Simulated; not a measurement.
# Dy (P6_3/mmc): phonon-mediated transition temperature

Aim: the phonon-mediated transition temperature of Dy (P6_3/mmc) at ambient pressure, over a range of μ*. The cell shown first is a relaxed one, from steps not shown here.

Calculated with an electronic-structure code; DFT PBE, scalar-relativistic, plane waves, norm-conserving pseudopotentials, 4f of the trivalent lanthanide in the core.

**1. The cell after earlier relaxation steps**

It takes space group P6_3/mmc (No. 194, hexagonal). Conventional cell: a = 3.612 Å, b = 3.612 Å, c = 5.601 Å, α = 90.00°, β = 90.00°, γ = 120.00°. Nearest to Dy lie 12 Dy at 3.49 to 3.61 Å.

**2. Electron–phonon run: q 3×3×2, k 9×9×4, scattering 12×12×8**

The run that gives the couplings also evaluates McMillan's and Allen and Dynes's formulas and, where asked, the Eliashberg equations, over a range of μ*.

Input file input.yaml:

```yaml
crystal:
  lattice:
    - [3.6118678537, 0.0, 0.0]
    - [-1.8059339268, 3.1279693164, 0.0]
    - [0.0, 0.0, 5.6012065872]
  atoms:
    - { symbol: Dy, position: [0.3333333333, 0.6666666667, 0.25] }
    - { symbol: Dy, position: [0.6666666667, 0.3333333333, 0.75] }
kpoints:
  mp_grid: { grid: [9, 9, 4] }
hamiltonian:
  xc: pbe
  pseudopotentials:
    kind: nc
    paw: { Dy: "pseudopotentials/pbe/nc/lanthanide_3plus/Dy.nc.paw" }
scf:
  occupations: { method: methfessel_paxton, width: 0.2 }
output:
  eigenvalues: true
phonons:
  method: dfpt
  qmesh: [3, 3, 2]
  temperatures: { t_max: 1000, t_step: 50 }
  qpath:
    path:
      - [[0.0, 0.0, 0.0], [0.5, 0.0, 0.0], [0.33333333, 0.33333333, 0.0], [0.0, 0.0, 0.0], [0.0, 0.0, 0.5], [0.5, 0.0, 0.5], [0.33333333, 0.33333333, 0.5], [0.0, 0.0, 0.5]]
      - [[0.5, 0.0, 0.5], [0.5, 0.0, 0.0]]
      - [[0.33333333, 0.33333333, 0.5], [0.33333333, 0.33333333, 0.0]]
    npoints: 10
  electrical_resistivity:
    mesh: [12, 12, 8]
    temperatures: [20.0, 50.0, 80.0, 100.0, 150.0, 200.0, 273.0, 300.0, 400.0, 500.0, 600.0, 800.0]
  superconductivity: { mesh: [12, 12, 8] }
```

On the command line:

```console
dft run input.yaml --threads 4 --pin off --max-ram 10240MiB --backend cpu --events-out ev --progress --plain --runs-dir out
```

Numbers of over 12 decimals in the logs are rounded to 6 here.

Output:

```text
Engine: dft, aarch64-unknown-linux-gnu
Pseudopotentials: kind: nc
Pseudopotential: Dy, nc, valence charge 11, recommended cutoff 625.861884 eV (normal), <dir>
Functional definition: PBE
  parameter kappa = 0.804
  parameter beta = 0.066725
  exchange = pbe_x(kappa = kappa, mu = beta*pi^2/3)
  correlation = pbe_c(beta = beta)
Crystal: 2 atoms, lattice volume = 63.281 Å³
Basis set: ecut = 625.861884 eV, 2261 PW (Γ), exchange–correlation on 60×60×96 points (8 copies of the dense FFT grid, shifted against one another)
Bands: 15, of which v1, the nominal top of the filled ones, is band 11 counted from 1 (10 counted from 0)
Symmetry: 24 space group operations
k-points: 36 of 324
Non-local potential: Dy, projectors of the file, l = 0: 2, l = 1: 2, l = 2: 2, l = 3: 1
Initial density: superposition of atomic densities (chi_scale 0.1, normalization cell)
Initial wavefunctions: pseudopotential atomic-orbital guess
Functional: x = pbe(κ = 0.804, μ = 0.219515), c = pbe(β = 0.066725)
SCF iter   1: F=—  HF=-2362.313161 eV  |F-HF|=—  |Δ(HF+E_count)|=         —  Δρ=1.22e-2  dr2=1.38e-1  ethr=3.10e-3  ⟨swp⟩=5.8  Hψ=2733  notcnv=0
preconditioner: auto → Kerker (q_TF=auto, 2.288 Å⁻¹)  [metal: Δε(μ)=0.020 eV  Ē_g=2.827 eV  σ=0.200 eV  W_gap=0.09  n_scr=10 (ndim 8)  ℏωp=11.4 eV  f_vac=0.000  D(μ)=3.73/eV (n_scr^D=34)]
SCF iter   2: F=—  HF=-2362.293022 eV  |F-HF|=—  |Δ(HF+E_count)|=   2.01e-2  S|Δr|=    0.00e0  Δρ=8.13e-3  dr2=6.17e-2  ethr=6.28e-4  ⟨swp⟩=2.1  Hψ=1208  notcnv=0
SCF iter   3: F=—  HF=-2362.282712 eV  |F-HF|=—  |Δ(HF+E_count)|=   1.03e-2  S|Δr|=    0.00e0  Δρ=1.38e-3  dr2=7.58e-4  ethr=2.81e-4  ⟨swp⟩=2.7  Hψ=1044  notcnv=0
SCF iter   4: F=—  HF=-2362.282331 eV  |F-HF|=—  |Δ(HF+E_count)|=   3.81e-4  S|Δr|=    0.00e0  Δρ=4.23e-4  dr2=1.23e-4  ethr=3.44e-6  ⟨swp⟩=3.2  Hψ=1219  notcnv=0
SCF iter   5: F=—  HF=-2362.282273 eV  |F-HF|=—  |Δ(HF+E_count)|=   5.80e-5  S|Δr|=    0.00e0  Δρ=6.68e-5  dr2=2.67e-6  ethr=5.58e-7  ⟨swp⟩=3.4  Hψ=1277  notcnv=0
SCF iter   6: F=—  HF=-2362.282272 eV  |F-HF|=—  |Δ(HF+E_count)|=   7.30e-7  S|Δr|=    0.00e0  Δρ=8.36e-6  dr2=4.57e-8  ethr=1.21e-8  ⟨swp⟩=2.9  Hψ=1080  notcnv=0
SCF iter   7: F=—  HF=-2362.282272 eV  |F-HF|=—  |Δ(HF+E_count)|=   4.16e-7  S|Δr|=    0.00e0  Δρ=1.17e-6  dr2=9.72e-10  ethr=2.08e-10  ⟨swp⟩=3.5  Hψ=1284  notcnv=0
SCF iter   8: F=—  HF=-2362.282272 eV  |F-HF|=—  |Δ(HF+E_count)|=  1.23e-11  S|Δr|=    0.00e0  Δρ=1.70e-7  dr2=1.74e-11  ethr=4.42e-12  ⟨swp⟩=3.2  Hψ=1112  notcnv=0
SCF iter   9: F=-2362.282272 eV  HF=-2362.282272 eV  |F-HF|=0.00e0  |Δ(HF+E_count)|=  1.36e-12  S|Δr|=    0.00e0  Δρ=2.87e-8  dr2=6.27e-13  ethr=1.00e-12  ⟨swp⟩=11.5  Hψ=3862  notcnv=0
SCF 1 converged in 9 iterations: F = -2362.282272 eV  dr2 = 6.27e-13
NSCF: frozen V_eff on 36 k-points
NSCF: frozen V_eff on 75 k-points
DFPT response loops at q = (0, 0, 0) (fractional): preconditioner auto → Kerker (q_TF=auto, 2.288 Å⁻¹) (partly filled bands, converged f_vac=0.000); β = 1.00, the filter's whole step (`scf.mixing.beta` (0.50) is not read by the response loops under this deck's `scf.mixing.preconditioner`; to damp them name `kerker` or `kerker_dos`, under which they read `scf.mixing.beta`, and type it under 1.00, their step now; both keys bind the ground state too); Broyden in place of MSR1
NSCF: frozen V_eff on 150 k-points
DFPT response loops at q = (0, 0, -0.5) (fractional): mixed as the last ones told, above
NSCF: frozen V_eff on 270 k-points
DFPT response loops at q = (0, 0.333333, 0) (fractional): mixed as the last ones told, above
NSCF: frozen V_eff on 270 k-points
DFPT response loops at q = (0, 0.333333, -0.5) (fractional): mixed as the last ones told, above
NSCF: frozen V_eff on 270 k-points
DFPT response loops at q = (0.333333, 0.333333, 0) (fractional): mixed as the last ones told, above
NSCF: frozen V_eff on 270 k-points
DFPT response loops at q = (0.333333, 0.333333, -0.5) (fractional): mixed as the last ones told, above
SCF iter   1: F=—  HF=-2362.313161 eV  |F-HF|=—  |Δ(HF+E_count)|=         —  Δρ=1.22e-2  dr2=1.38e-1  ethr=3.10e-3  ⟨swp⟩=5.8  Hψ=2733  notcnv=0
SCF iter   2: F=—  HF=-2362.293022 eV  |F-HF|=—  |Δ(HF+E_count)|=   2.01e-2  S|Δr|=    0.00e0  Δρ=8.13e-3  dr2=6.17e-2  ethr=6.28e-4  ⟨swp⟩=2.1  Hψ=1208  notcnv=0
SCF iter   3: F=—  HF=-2362.282712 eV  |F-HF|=—  |Δ(HF+E_count)|=   1.03e-2  S|Δr|=    0.00e0  Δρ=1.38e-3  dr2=7.58e-4  ethr=2.81e-4  ⟨swp⟩=2.7  Hψ=1044  notcnv=0
SCF iter   4: F=—  HF=-2362.282331 eV  |F-HF|=—  |Δ(HF+E_count)|=   3.81e-4  S|Δr|=    0.00e0  Δρ=4.23e-4  dr2=1.23e-4  ethr=3.44e-6  ⟨swp⟩=3.2  Hψ=1219  notcnv=0
SCF iter   5: F=—  HF=-2362.282273 eV  |F-HF|=—  |Δ(HF+E_count)|=   5.80e-5  S|Δr|=    0.00e0  Δρ=6.68e-5  dr2=2.67e-6  ethr=5.58e-7  ⟨swp⟩=3.4  Hψ=1277  notcnv=0
SCF iter   6: F=—  HF=-2362.282272 eV  |F-HF|=—  |Δ(HF+E_count)|=   7.30e-7  S|Δr|=    0.00e0  Δρ=8.36e-6  dr2=4.57e-8  ethr=1.21e-8  ⟨swp⟩=2.9  Hψ=1080  notcnv=0
SCF iter   7: F=—  HF=-2362.282272 eV  |F-HF|=—  |Δ(HF+E_count)|=   4.16e-7  S|Δr|=    0.00e0  Δρ=1.17e-6  dr2=9.72e-10  ethr=2.08e-10  ⟨swp⟩=3.5  Hψ=1284  notcnv=0
SCF iter   8: F=—  HF=-2362.282272 eV  |F-HF|=—  |Δ(HF+E_count)|=  1.23e-11  S|Δr|=    0.00e0  Δρ=1.70e-7  dr2=1.74e-11  ethr=4.42e-12  ⟨swp⟩=3.2  Hψ=1112  notcnv=0
SCF iter   9: F=-2362.282272 eV  HF=-2362.282272 eV  |F-HF|=4.55e-13  |Δ(HF+E_count)|=  2.73e-12  S|Δr|=    0.00e0  Δρ=2.89e-8  dr2=6.44e-13  ethr=1.00e-12  ⟨swp⟩=3.5  Hψ=1408  notcnv=0
SCF 2 converged in 9 iterations: F = -2362.282272 eV  dr2 = 6.44e-13
NSCF: frozen V_eff on 36 k-points
NSCF: frozen V_eff on 36 k-points
[...]
SCF converged after 9 iterations
Stability not checked: this state was not tested for a lower state beside it, because cold or Methfessel-Paxton smearing, or corrected tetrahedra, fill the levels in a way that the test cannot read (fill_not_monotonic; see scf.lower_state_search)
Free energy (F): -2362.282272 eV
Harris-Foulkes:  -2362.282272 eV  (|F-HF|=0.00e0)
Internal energy: -2362.278297 eV  (E = F + TS)
E sigma→0 (E₀):  -2362.281278 eV
Entropy (-TS):   -0.003975 eV (-1.987 meV/atom)
Fermi energy:    10.269239 eV
--- Per-component energies (eV) ---
  E_band       = -251.841391
  E_kinetic    = 574.471088
  E_local      = -1125.379755  (includes V_loc(G=0)·N_el)
  E_nonlocal   = 47.645865
  E_hartree    = 325.880472
  E_xc         = -594.465623
  E_vxc        = -400.339547  (∫ρ·V_xc dr)
  E_ewald      = -1590.430344
  E_smearing   = -0.003975  (= −TS)
  E_closure    = 0.000000  (closes the sum)
  Σ components = -2362.282272   (vs F -2362.282272, Δ=0.00e0)
[...]
300.00      5.8161e1              no      6.7461e1      6.7461e1      3.9561e1        6.0173e1          5.5690e1
    400.00      7.7931e1              no      9.0755e1      9.0755e1      5.2282e1        8.0857e1          7.4722e1
    500.00      9.7817e1              no      1.1431e2      1.1431e2      6.4831e1        1.0184e2          9.3895e1
    600.00      1.1785e2              no      1.3810e2      1.3810e2      7.7336e1        1.2319e2          1.1322e2
    800.00      1.5813e2              no      1.8592e2      1.8592e2      1.0254e2        1.6689e2          1.5205e2
  mean free path at 20 K (of a tensor a third of its trace): 243 nm by what each carries, 184 by the Fermi surface alone
  mean free path at 50 K (of a tensor a third of its trace): 18.8 nm by what each carries, 16.1 by the Fermi surface alone
  mean free path at 80 K (of a tensor a third of its trace): 9.03 nm by what each carries, 7.99 by the Fermi surface alone
  mean free path at 100 K (of a tensor a third of its trace): 6.82 nm by what each carries, 6.06 by the Fermi surface alone
  Hall coefficient in a weak field at 100 K (a third of the trace): (none: it, or that of a finer mesh, parts from a neighbouring mesh's by over half of the finer one's) (as a tensor it moves by 59.0 % between the two finest meshes); by each state's relaxation time: -1.131e-10 m³/C; by a constant relaxation time: -9.852e-11 m³/C
  mean free path at 150 K (of a tensor a third of its trace): 4.30 nm by what each carries, 3.84 by the Fermi surface alone
  Hall coefficient in a weak field at 150 K (a third of the trace): (none: it, or that of a finer mesh, parts from a neighbouring mesh's by over half of the finer one's) (as a tensor it moves by 58.1 % between the two finest meshes); by each state's relaxation time: -1.110e-10 m³/C; by a constant relaxation time: -9.834e-11 m³/C
  mean free path at 200 K (of a tensor a third of its trace): 3.17 nm by what each carries, 2.83 by the Fermi surface alone
  Hall coefficient in a weak field at 200 K (a third of the trace): (none: it, or that of a finer mesh, parts from a neighbouring mesh's by over half of the finer one's) (as a tensor it moves by 58.3 % between the two finest meshes); by each state's relaxation time: -1.106e-10 m³/C; by a constant relaxation time: -9.802e-11 m³/C
  mean free path at 273 K (of a tensor a third of its trace): 2.30 nm by what each carries, 2.06 by the Fermi surface alone
  Hall coefficient in a weak field at 273 K (a third of the trace): (none: it, or that of a finer mesh, parts from a neighbouring mesh's by over half of the finer one's) (as a tensor it moves by 57.3 % between the two finest meshes); by each state's relaxation time: -1.108e-10 m³/C; by a constant relaxation time: -9.722e-11 m³/C
  mean free path at 300 K (of a tensor a third of its trace): 2.09 nm by what each carries, 1.87 by the Fermi surface alone
  Hall coefficient in a weak field at 300 K (a third of the trace): (none: it, or that of a finer mesh, parts from a neighbouring mesh's by over half of the finer one's) (as a tensor it moves by 58.0 % between the two finest meshes); by each state's relaxation time: -1.110e-10 m³/C; by a constant relaxation time: -9.682e-11 m³/C
  mean free path at 400 K (of a tensor a third of its trace): 1.56 nm by what each carries, 1.40 by the Fermi surface alone
  Hall coefficient in a weak field at 400 K (a third of the trace): (none: it, or that of a finer mesh, parts from a neighbouring mesh's by over half of the finer one's) (as a tensor it moves by 56.7 % between the two finest meshes); by each state's relaxation time: -1.118e-10 m³/C; by a constant relaxation time: -9.483e-11 m³/C
  mean free path at 500 K (of a tensor a third of its trace): 1.25 nm by what each carries, 1.12 by the Fermi surface alone
  Hall coefficient in a weak field at 500 K (a third of the trace): (none: it, or that of a finer mesh, parts from a neighbouring mesh's by over half of the finer one's) (as a tensor it moves by 55.7 % between the two finest meshes); by each state's relaxation time: -1.123e-10 m³/C; by a constant relaxation time: -9.208e-11 m³/C
  mean free path at 600 K (of a tensor a third of its trace): 1.05 nm by what each carries, 0.927 by the Fermi surface alone
  mean free path at 800 K (of a tensor a third of its trace): 0.801 nm by what each carries, 0.692 by the Fermi surface alone
  the resistivity times a path that all electrons share, by the Fermi surface of the deck's mesh alone (a third of the trace): 1.093e-15 Ω·m²
  not converged in the mesh (λ; λ_tr; the resistivity at 20 K by 28.04 %; the resistivity at 50 K by 42.37 %; the resistivity at 80 K by 46.03 %; the resistivity at 100 K by 46.12 %; the resistivity at 150 K by 45.35 %; the resistivity at 200 K by 44.66 %; the resistivity at 273 K by 42.88 %; the resistivity at 300 K by 42.56 %; the resistivity at 400 K by 40.67 %; the resistivity at 500 K by 38.35 %; the resistivity [...]
  vibrations of 18 cells: unjudged by the run; compare a larger repeat
  the changes of the potential over all sites missed a rigid shift's by 0.00 % (the site terms' by 0.00 %)
  at the force constants' own smearing the fine mesh and the k-points of their solves give squared frequencies that differ by 12.3 % of the larger at the most, at (0, 0, 0)
--- Superconductivity: potentials and phonons of a 3×3×2 supercell ---
           mesh         λ    ħω_log (meV)  μ* declared at (meV)
        12×12×8    0.7566           7.989                8.698
          6×6×4    0.7428           8.230                8.895
  λ by the species' shares of the modes' patterns: Dy 0.7566
  with the Fermi level up to 13.8 meV (the hardest mode) off, states and modes as they are: density of states 1.7698 to 1.8112 /eV of one spin and cell, λ 0.7457 to 0.7717
  transition temperature on the deck's mesh (K), isotropic and anisotropic, restricted to the Fermi surface (FSR) and over the full bandwidth (FBW), and the last with the density of states resolved in a narrower window:
        μ*   McMillan   Allen–Dynes      iso. FSR      iso. FBW    aniso. FSR    aniso. FBW  narrow window
      0.08      4.431         4.619         4.467         4.478         4.627         4.630          4.630
      0.10      3.861         4.010         3.813         3.820         3.972         3.973          3.973
      0.12      3.317         3.435         3.206         3.211         3.363         3.363          3.363
      0.13      3.057         3.161         2.922         2.926         3.077         3.077          3.077
      0.14      2.805         2.896         2.651         2.655         2.804         2.804          2.804
      0.16      2.327         2.397         2.150         2.153         2.296         2.297          2.297
      0.20      1.491         1.531         1.317         1.320         1.447         1.450          1.449
  isotope coefficients −∂ln Tc/∂ln M under μ* = 0.13, the force constants as they are, of the isotropic transitions restricted to the Fermi surface and over the full bandwidth: Dy 0.420 and 0.422
  gaps at the Fermi level over the full bandwidth under μ* = 0.1, 0.993 K: 0.477 to 0.821 meV
  gaps at the Fermi level over the full bandwidth under μ* = 0.13, 0.769 K: 0.353 to 0.640 meV
  gaps at the Fermi level over the full bandwidth under μ* = 0.16, 0.574 K: 0.250 to 0.483 meV
  converged in the mesh: between neighbouring meshes, the two finest first, λ moves by 1.83 % and the anisotropic transition temperature over the full bandwidth at μ* = 0.13 by 1.89 %; converged means that the two finest part by at most 2.00 % and 5.00 %
  vibrations of 18 cells: unjudged by the run; compare a larger repeat
  the changes of the potential over all sites missed a rigid shift's by 0.00 % (the site terms' by 0.00 %)
  at the force constants' own smearing the fine mesh and the k-points of their solves give squared frequencies that differ by 12.3 % of the larger at the most, at (0, 0, 0)
```

Run time: 4.7 min. Hardware: 4 threads of Arm Neoverse V1, shared host; peak memory 2.2 GiB; 18 min of CPU time.

This run has no spin polarisation, although Dy can carry a moment.

This step gave:

- volume per atom: 31.64 Å³
- metallic on mesh: yes
- gap on the k-mesh: 0 eV
- zero point energy: 0.02839 eV/cell
- share of imaginary modes in the plain interpolation between solved wavevectors: 0
- highest frequency, solved or plainly interpolated: 112.8 cm⁻¹
- Debye temperature (second moment): 147 K
- resistivity at 300 K: 58.16 μΩ cm, mean of the axes
- coupling constant λ: 0.7566
- density of states at the Fermi level: 1.789 states/eV a spin and cell
- log mean phonon energy ħω_log: 7.989 meV
- transport coupling constant λ_tr: 0.8272, 0.8272, 0.8443 (xx, yy, zz)
- Drude plasma energy: 3.815, 3.815, 4.919 eV (xx, yy, zz)
- resistivity times mean free path: 12.81, 12.81, 7.166 × 10⁻¹⁶ Ω m² (xx, yy, zz)
- second-moment phonon energy ħω₂: 8.698 meV
- coupling λ by branch: 0.197, 0.168, 0.13, 0.107, 0.0847, 0.0692 (branches by rank of frequency)

Transition temperatures:

```tsv
μ*	McMillan Tc (K)	Allen–Dynes Tc (K)	isotropic Fermi-surface Tc (K)	isotropic full bandwidth Tc (K)	anisotropic Fermi-surface Tc (K)	anisotropic full bandwidth Tc (K)	anisotropic narrow window Tc (K)
0.08	4.43	4.62	4.47	4.48	4.63	4.63	4.63
0.1	3.86	4.01	3.81	3.82	3.97	3.97	3.97
0.12	3.32	3.43	3.21	3.21	3.36	3.36	3.36
0.13	3.06	3.16	2.92	2.93	3.08	3.08	3.08
0.14	2.8	2.9	2.65	2.65	2.8	2.8	2.8
0.16	2.33	2.4	2.15	2.15	2.3	2.3	2.3
0.2	1.49	1.53	1.32	1.32	1.45	1.45	1.45
```

(Continued in part 2 of 2.)

[Logs are printed without paths, hosts, clocks, repeated set-up lines and the standing remarks that a program may print on its own settings, such as how far it seeks lower states.]

[Hosts, paths, dates, database ids (printed as entryN), source tags and the programs' standing remarks are cut or masked in the printed files.]
